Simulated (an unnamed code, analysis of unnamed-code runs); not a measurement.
# Capture and optical transitions at V_O (site 2) in Li3VO4 (Pmn2_1) (+1/0), part 2 of 2

Aim: the energy curves of two charge states of V_O (site 2) in Li3VO4 (Pmn2_1) along the line between their structures, and what follows for transitions and capture. Model: a cell of 64 host atoms with 1 O taken out, both states relaxed beforehand.

unnamed code; plane-wave PAW DFT, r2SCAN; two charge states of a defect supercell on the line between their minima, with what follows for optical transitions and capture.

So far. Step 4 (The curves put together): ΔQ = 1.739 amu½ Å, ΔR = 0.592 Å, so the mode's mass is 8.6 amu. Point groups read at 0.1 Å tolerance: m (lower state), m (upper state). Step 7 (The coupling): The largest couplings of the defect level to single states of the window: c1 (+1.43 eV) 0.049, v7 (-3.29 eV) 0.037, c3 (+1.49 eV) 0.024, c5 (+1.49 eV) 0.013, c6 (+1.52 eV) 0.012.

## Step 8: Masses of the carriers

A charged centre draws or repels the carrier, by a factor that depends on its mass.

File masses/input.yaml:

```yaml
crystal:
  lattice:
    - [6.2844869007, 0.0, 0.0]
    - [0.0, 5.4121748406, 0.0]
    - [0.0, 0.0, 4.9243215715]
  atoms:
    - { symbol: Li, position: [0.2475163199, 0.6678282701, 0.0097792857] }
    - { symbol: Li, position: [0.2524836801, 0.3321717299, 0.5097792857] }
    - { symbol: Li, position: [0.7475163199, 0.3321717299, 0.5097792857] }
    - { symbol: Li, position: [0.7524836801, 0.6678282701, 0.0097792857] }
    - { symbol: Li, position: [0.5, 0.1674476442, 0.0101505326] }
    - { symbol: Li, position: [0.0, 0.8325523558, 0.5101505326] }
    - { symbol: V, position: [0.0, 0.1697438638, 0.0011075594] }
    - { symbol: V, position: [0.5, 0.8302561362, 0.5011075594] }
    - { symbol: O, position: [0.2247406698, 0.3197694218, 0.1108785873] }
    - { symbol: O, position: [0.0, 0.1725854642, 0.6539996652] }
    - { symbol: O, position: [0.7752593302, 0.3197694218, 0.1108785873] }
    - { symbol: O, position: [0.2752593302, 0.6802305782, 0.6108785873] }
    - { symbol: O, position: [0.7247406698, 0.6802305782, 0.6108785873] }
    - { symbol: O, position: [0.5, 0.1313116892, 0.6092224968] }
    - { symbol: O, position: [0.0, 0.8686883108, 0.1092224968] }
    - { symbol: O, position: [0.5, 0.8274145358, 0.1539996652] }
basis:
  ecutwfc: 500
  xc_grid: 2
hamiltonian:
  xc: r2scan
kpoints:
  mp_grid: { grid: [5, 5, 6] }
scf:
  occupations: { method: fixed }
  n_extra_bands: 6
  self_checks: high
output:
  eigenstates:
    kpoints:
      - [0.0, 0.5, 0.0]
      - [0.03000621, 0.5, 0.0]
      - [-0.03000621, 0.5, 0.0]
      - [0.0, 0.52584123, 0.0]
      - [0.0, 0.47415877, 0.0]
      - [0.0, 0.5, 0.0235119]
      - [0.0, 0.5, -0.0235119]
      - [0.5, 0.0, 0.5]
      - [0.53000621, 0.0, 0.5]
      - [0.46999379, 0.0, 0.5]
      - [0.5, 0.02584123, 0.5]
      - [0.5, -0.02584123, 0.5]
      - [0.5, 0.0, 0.5235119]
      - [0.5, 0.0, 0.4764881]
checkpoint:
  read: "../edges.run"
```

Run with:

```bash
$ dft run input.yaml --threads 4 --pin off --max-ram 7536MiB --backend cpu --events-out ev --progress --plain --runs-dir out
```

Wall time 9.1 s (4 threads of Intel Xeon Platinum 8488C (Sapphire Rapids), shared host); peak memory 0.78 GiB; 34 s of CPU time.

Second differences of the edge levels at 0.03 Å⁻¹, averaged as inverse masses over directions and degenerate bands, give 7.38 mₑ for electrons and 2.86 mₑ for holes (no spin–orbit coupling). They enter the Sommerfeld factor and the thermal velocity alone.

## Step 9: Capture of an electron, charge +1 to 0

The curves, the energy released (gap less level) and the coupling give the rate of capture by emission of many phonons. The lines are broadened by 0.8 of the final state's quantum from a parabola through all points (the command fits its own curves, starred points included); the degeneracy counts equivalent final structures from the two point groups; the ions beyond the cell enter as one more mode, at the host's longitudinal optical energy from its linear-response run.

File cc1.electron.yaml:

```yaml
curves:
  runs:
    initial: [cc1.qp1_M1.lm0.5.run, cc1.qp1_M1.lm0.25.run, cc1.qp1_M1.l0.run, cc1.qp1_M1.l0.25.run, cc1.qp1_M1.l0.5.run, cc1.qp1_M1.l0.75.run, cc1.qp1_M1.l1.run, cc1.qp1_M1.l1.25.run, cc1.qp1_M1.l1.5.run]
    final: [cc1.q0.lm0.5.run, cc1.q0.lm0.25.run, cc1.q0.l0.run, cc1.q0.l0.25.run, cc1.q0.l0.5.run, cc1.q0.l0.75.run, cc1.q0.l1.run, cc1.q0.l1.25.run, cc1.q0.l1.5.run]
    polar_host:
      electronic_epsilon: 3.24
      static_epsilon: 6.85
      phonon_energy: "88.7 meV"
energy_released: "1.385 eV"
coupling: 0.0253
coupling_at: final
degeneracy: 1
carrier:
  effective_mass: 7.383
  charge_ratio: -1
  epsilon: 6.85
temperatures: [77, 100, 250, 300, 600, 700]
broadening: "26.3 meV"
```

Run with:

```bash
$ dft capture-carriers cc1.electron.yaml
```

Wall time 0.55 s (4 threads).

The same call with one choice changed, at 300 K:

```csv
change,C (cm³/s),ratio to the first
none,7.06e-08,1
curves fitted to degree 4,1.01e-07,1.4
a broadening of 0.5 phonon quanta,6.97e-08,0.99
a broadening of 0.1 phonon quanta (wrong on purpose),7.56e-08,1.1
the coupling taken at the initial minimum (wrong on purpose),3.68e-09,0.052
```

## Step 10: Capture of a hole, charge 0 to +1

The curves, the energy released (the level) and the coupling give the rate of capture by emission of many phonons. The lines are broadened by 0.8 of the final state's quantum from a parabola through all points (the command fits its own curves, starred points included); the degeneracy counts equivalent final structures from the two point groups; the ions beyond the cell enter as one more mode, at the host's longitudinal optical energy from its linear-response run.

File cc1.hole.yaml:

```yaml
curves:
  runs:
    initial: [cc1.q0.lm0.5.run, cc1.q0.lm0.25.run, cc1.q0.l0.run, cc1.q0.l0.25.run, cc1.q0.l0.5.run, cc1.q0.l0.75.run, cc1.q0.l1.run, cc1.q0.l1.25.run, cc1.q0.l1.5.run]
    final: [cc1.qp1_M1.lm0.5.run, cc1.qp1_M1.lm0.25.run, cc1.qp1_M1.l0.run, cc1.qp1_M1.l0.25.run, cc1.qp1_M1.l0.5.run, cc1.qp1_M1.l0.75.run, cc1.qp1_M1.l1.run, cc1.qp1_M1.l1.25.run, cc1.qp1_M1.l1.5.run]
    polar_host:
      electronic_epsilon: 3.24
      static_epsilon: 6.85
      phonon_energy: "88.7 meV"
energy_released: "3.065 eV"
coupling: 0.00526
coupling_at: initial
degeneracy: 1
carrier:
  effective_mass: 2.863
  charge_ratio: 0
  epsilon: 6.85
temperatures: [100, 150, 250, 300, 500, 600]
broadening: "29.5 meV"
```

Run with:

```bash
$ dft capture-carriers cc1.hole.yaml
```

It took 0.5 s on 4 threads.

The same call with one choice changed, at 300 K:

```csv
change,C (cm³/s),ratio to the first
none,2.95e-19,1
curves fitted to degree 4,2.10e-20,0.071
"3.465 eV released, off the level's value on purpose (wrong on purpose)",4.40e-22,0.0015
a broadening of 0.1 phonon quanta (wrong on purpose),2.67e-19,0.90
the coupling taken at the final minimum (wrong on purpose),1.30e-18,4.4
```

## Step 11: What came out

| Item | Value |
| --- | --- |
| level (plus 1/0) above the valence top | 3.07 eV |
| ΔQ | 1.74 amu½ Å |
| relaxation energy of charge plus 1 | 0.47 eV |
| relaxation energy of charge 0 | 0.41 eV |
| effective phonon of charge 0 | 33 meV |
| Huang–Rhys factor of charge 0 | 12.4 |
| vertical level, plus 1 to 0 | 3.83 eV above the valence top |
| vertical level, 0 to plus 1 | 2.21 eV above the valence top |
| coupling to the filled band states v2 v3 | 0.0053 eV amu⁻½ Å⁻¹ |
| coupling to the empty band states c1 c2 c3 c4 c5 | 0.025 eV amu⁻½ Å⁻¹ |
| capture coefficient for a hole at 300 K | 2.9e-19 cm³/s |

**Reading.** A change of charge +1/0 moves the atoms by ΔQ = 1.74 amu½ Å and the cell's lattice takes up 0.47 eV (charge +1) and 0.41 eV (charge 0). From the lower to the upper state's minimum the largest moves are about 0.39 Å, by Li20, 2.2 Å from the defect's centre. From the cell's curves alone, an electron falling from the conduction bottom emits at 0.98 eV, and lifting it back takes 1.86 eV. For 0 to +1, the corrected one-particle levels (3.08 and 1.36 eV) miss the vertical level from total energies (2.21 eV) by up to 0.87 eV; r2SCAN's curvature in the occupation and the error of the finite-size corrections both go into that miss. With the corrections the emission is 0.62 eV, not 0.98: the difference comes from what the ions beyond the cell would take up later and the corrections and alignments at the two structures. The electron coefficient changes by a factor of 1.4 with curves fitted to degree 4 and 0.99 with a broadening of 0.5 phonon quanta. The mass of 7.4 mₑ puts the Sommerfeld factor outside its range, so the electron coefficient isn't taken as a result. The hole coefficient changes by a factor of 0.071 with curves fitted to degree 4. Capture of a hole releases 3.06 eV; the fitted curves cross only beyond the computed points (the host's polar mode, which takes up energy too, isn't in these curves), and C is 2.9e-19 cm³/s at 300 K: below radiative capture (about 1e-13 cm³/s). One coordinate stands for all modes. Where the curves cross high up or not at all, a rate falls steeply with the energy released, so the functional's gap error can move it by orders of magnitude. Ions beyond the cell can't answer the change of charge, so relaxation energies and S on the line, which come from uncorrected cell energies, are too small in ionic hosts, in small cells by a factor that can pass two. The runs told in this session's steps took 6 min of wall time together, on 4 threads. What this leaves open: sampling at the zone centre alone can move energies of charged and open-shell states by tenths of an eV or more in cells of this size; r2SCAN makes the gap too small and tends to spread out bound carriers.

[Logs are printed without paths, hosts, clocks, repeated set-up lines and the standing remarks that a program may print on its own settings, such as how far it seeks lower states.]

[Hosts, paths, dates, database ids (printed as entryN), source tags and the programs' standing remarks are cut or masked in the printed files.]

[For some hosts the program warned that the k-mesh of the response run may be too coarse for force constants and the static dielectric constant; such warnings are not shown here.]
